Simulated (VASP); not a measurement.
# Penn's one-gap estimate of the electronic dielectric constant of SnSe for a field along x

## Problem

Tin selenide in its Pnma phase is a layered semiconductor studied as a thermoelectric. Its electronic dielectric constant $\varepsilon_\infty$ sets the refractive index below the absorption edge and helps to determine how strongly charged defects scatter carriers. Penn's model needs only the density of valence electrons and one average gap. A tempting choice for that gap is the photon energy at which $\varepsilon_2$ is highest.

The data below refer to a field along Cartesian $x$. The computed values come from density-functional theory with r2SCAN and rVV10; the starting structure was taken from the Materials Project. The reference $\varepsilon_\infty$ is a sum over independent-particle transitions without local fields, not a measurement.

| quantity | symbol | value | unit | origin |
| --- | --- | --- | --- | --- |
| volume of the cell | $V$ | 218.1 | Å³ | from the cell |
| valence electrons in the cell: 4 Sn × 4 + 4 Se × 6 (filled d shells not counted) | $N$ | 40 | – | counted from the periodic table |
| residual pressure of the cell at this level | $p$ | 0 | GPa | computed [1] |
| k-point mesh of the calculation | $\mathbf{k}$ | 4×10×9 | – | setting of the run |
| Lorentzian broadening of the spectrum | $\eta$ | 0.1 | eV | setting of the run |
| photon energy of the highest peak of ε₂ (field along Cartesian x) | $E_2$ | 2.046 | eV | computed [1] |
| least direct gap | $E_{g}^{dir}$ | 1.136 | eV | computed [1] |
| electronic dielectric constant, sum over all computed transitions (field along Cartesian x) | $\varepsilon_\infty$ | 15.62 | – | computed [1] |

[1] Computed: VASP 6.6.1, plane waves and PAW, Kohn-Sham DFT, r2SCAN with rVV10.

Constants: $\hbar^2/2m_0$ = 3.81 eV Å²; $e^2/4\pi\varepsilon_0$ = 14.4 eV Å.

**(a)** Relate the static dielectric constant to the valence-electron density and one average gap, and obtain Penn's correction factor.

**(b)** Find the plasma energy and the Fermi energy of the valence electrons.

**(c)** Estimate the dielectric constant with the average gap placed at the highest peak of $\varepsilon_2$.

**(d)** Find the average gap that reproduces the full calculation, and explain how it differs from the peak energy.

## Solution

### From the absorption spectrum to one oscillator

The Kramers-Kronig relation at zero frequency and the f-sum rule are

$$\varepsilon_1(0)=1+\frac{2}{\pi}\int_0^\infty\frac{\varepsilon_2(\omega)}{\omega}\,d\omega,\qquad \int_0^\infty\omega\,\varepsilon_2(\omega)\,d\omega=\frac{\pi}{2}\,\omega_p^2 .$$

The first approximation is to let all valence electrons, and only these, exhaust the sum rule. The second is to put their whole strength at one energy $E_P$. The two integrals then give

$$\varepsilon=1+\left(\frac{\hbar\omega_p}{E_P}\right)^2 .$$

Without the second approximation, dividing the two integrals shows what $E_P$ means:

$$E_P^2=\frac{(\hbar\omega_p)^2}{\varepsilon_1(0)-1}=\frac{\int E\,\varepsilon_2\,dE}{\int(\varepsilon_2/E)\,dE}.$$

It is the root-mean-square transition energy, each transition being weighted by its share in the static response.

### Penn's spherical zone boundary

Penn replaces the crystal by nearly free electrons with a gap $E_P$ on a sphere of radius $k_F$. An electron at $k=k_F(1-t)$ mixes with the wave $2k_F$ away in the opposite direction. The free-electron energies of the two waves differ by $4E_Ft$, so the transition energy is $\sqrt{E_P^2+(4E_Ft)^2}$. Second-order perturbation theory, with the momentum matrix elements of these two-wave states averaged over directions, gives

$$\varepsilon-1=(\hbar\omega_p)^2\,4E_FE_P^2\int_0^1\frac{(1-t)^2\,dt}{\left[E_P^2+(4E_Ft)^2\right]^{5/2}} .$$

Penn's closed form follows if the denominator is held at $E_P^5$ up to $t=x=E_P/4E_F$ and the response of all deeper electrons is dropped:

$$\varepsilon=1+A\left(\frac{\hbar\omega_p}{E_P}\right)^2,\qquad A=1-x+\frac{x^2}{3}.$$

For a small gap $A$ tends to 1, whereas the uncut integral gives a factor of 2/3. The sharp cut therefore makes the closed form overstate the response of its own model.

### Plasma energy and Fermi energy

The electron density is

$$n=\frac{N}{V}=\frac{40}{218.1\ \text{Å}^3}=0.1834\ \text{Å}^{-3}.$$

The plasma energy follows from

$$(\hbar\omega_p)^2=8\pi n\,\frac{e^2}{4\pi\varepsilon_0}\,\frac{\hbar^2}{2m_0},$$

$$\hbar\omega_p=\sqrt{8\pi\times0.1834\ \text{Å}^{-3}\times14.4\ \text{eV Å}\times3.81\ \text{eV Å}^2}=15.90\ \text{eV}.$$

The lengths cancel under the root and leave eV². For the Fermi sphere,

$$k_F=(3\pi^2n)^{1/3}=(3\pi^2\times0.1834\ \text{Å}^{-3})^{1/3}=1.758\ \text{Å}^{-1},$$

$$E_F=\frac{\hbar^2k_F^2}{2m_0}=3.81\ \text{eV Å}^2\times(1.758\ \text{Å}^{-1})^2=11.78\ \text{eV}.$$

### The gap placed at the absorption peak

With $E_P=E_2$,

$$x=\frac{E_2}{4E_F}=\frac{2.046}{4\times11.78}=0.04342,$$

$$A=1-0.04342+\frac{0.04342^2}{3}=0.9572.$$

The single oscillator gives

$$\varepsilon_{1\mathrm{osc}}=1+\left(\frac{15.90}{2.046}\right)^2=61.39,$$

and Penn's factor changes this only slightly:

$$\varepsilon_{\mathrm{Penn}}=1+0.9572\left(\frac{15.90}{2.046}\right)^2=58.81.$$

### The gap that the full response requires

Inverting the one-oscillator formula with the computed $\varepsilon_\infty$ gives

$$E_P=\frac{\hbar\omega_p}{\sqrt{\varepsilon_\infty-1}}=\frac{15.90\ \text{eV}}{\sqrt{15.62-1}}=4.158\ \text{eV},$$

$$\frac{E_P}{E_g^{\mathrm{dir}}}=\frac{4.158}{1.136}=3.66.$$

This inversion sets $A=1$. Since $E_P$ scales as $\sqrt A$, keeping Penn's factor lowers the required gap by about 4 %, to roughly 4.0 eV. The uncut integral would need only about 3.3 eV. A quoted Penn gap thus has a meaning only together with the formula used to extract it.

| quantity | by hand | reference | unit | hand value less reference |
| --- | --- | --- | --- | --- |
| dielectric constant by Penn's model, against the program's sum over transitions (independent particles, no local fields) | 58.81 | 15.62 (a) | – | +43.2 (+277 %) |
| average gap against the position of the highest ε₂ peak | 4.158 | 2.046 (a) | eV | +2.11 (+103 %) |

(a) Full calculation, as in [1].

### Why the peak is a poor average

Penn's estimate exceeds the reference by 43.2 and is thus nearly four times as large as it. The second comparison expresses the same failure as an energy: $E_P$ was fitted to $\varepsilon_\infty$ and is not an independent prediction. Peak and reference come from the same band structure, so the test concerns the one-gap shape of the spectrum and not the density functional.

The expression for $E_P^2$ points to the main cause. If the valence electrons fulfil the sum rule, their mean transition energy must lie far above the peak. Both integrals run over the whole spectrum, whereas the peak marks only the energy at which $\varepsilon_2$ is highest. It says nothing about how far the absorption extends, and much of the oscillator strength, which is proportional to $E\,\varepsilon_2$, lies at higher energies.

Part of the strength at high energy belongs to the s-like electrons, 16 of the 40 counted. Leaving them out altogether would lower $\varepsilon-1$ by 40 %, which still leaves more than twice the reference value. It is also too drastic, since the tin s states mix into the upper valence bands. The sharp cut in Penn's integral accounts for about a third of the estimated $\varepsilon-1$, so it too is a large error but not a sufficient explanation by itself.

The reference sum omits transitions to bands above those included in the run. This makes $\varepsilon_\infty$ slightly too small and the fitted gap slightly too large, a minor effect beside the miss. As a prediction for real SnSe, the reference has further limits: it contains neither electron-hole attraction, which would raise the static response, nor a self-energy correction, which would lower it.

### The input that limits the accuracy

The average gap is the limiting input. Apart from the weak change of $A$, $\varepsilon-1$ varies as $E_P^{-2}$, while it is proportional to the electron density. On a finite mesh with a broadening of 0.1 eV, the highest point of $\varepsilon_2$ can move by some tenths of an eV. A shift of 0.2 eV, or 10 %, changes $\varepsilon-1$ by about 20 %. That is a serious uncertainty, but the peak would have to move to about twice its energy to remove the miss. For SnSe, the one-gap formula is useful for summarising a known $\varepsilon_\infty$ as an average energy, but not for predicting it from the strongest peak.

Measured cost of this study's runs, whether or not they are used above (VASP, r2SCAN+rVV10, SnSe, 8 atoms, cutoff 400 eV), all on 4 MPI ranks of Intel Xeon 6975P-C (Granite Rapids), shared host:

| run | k-mesh | runs | wall time |
| --- | --- | --- | --- |
| cell relaxation | 3×7×6 | 2 | 3 to 20 min each |
| SCF and optical response | 4×10×9 | 1 | 12 min |
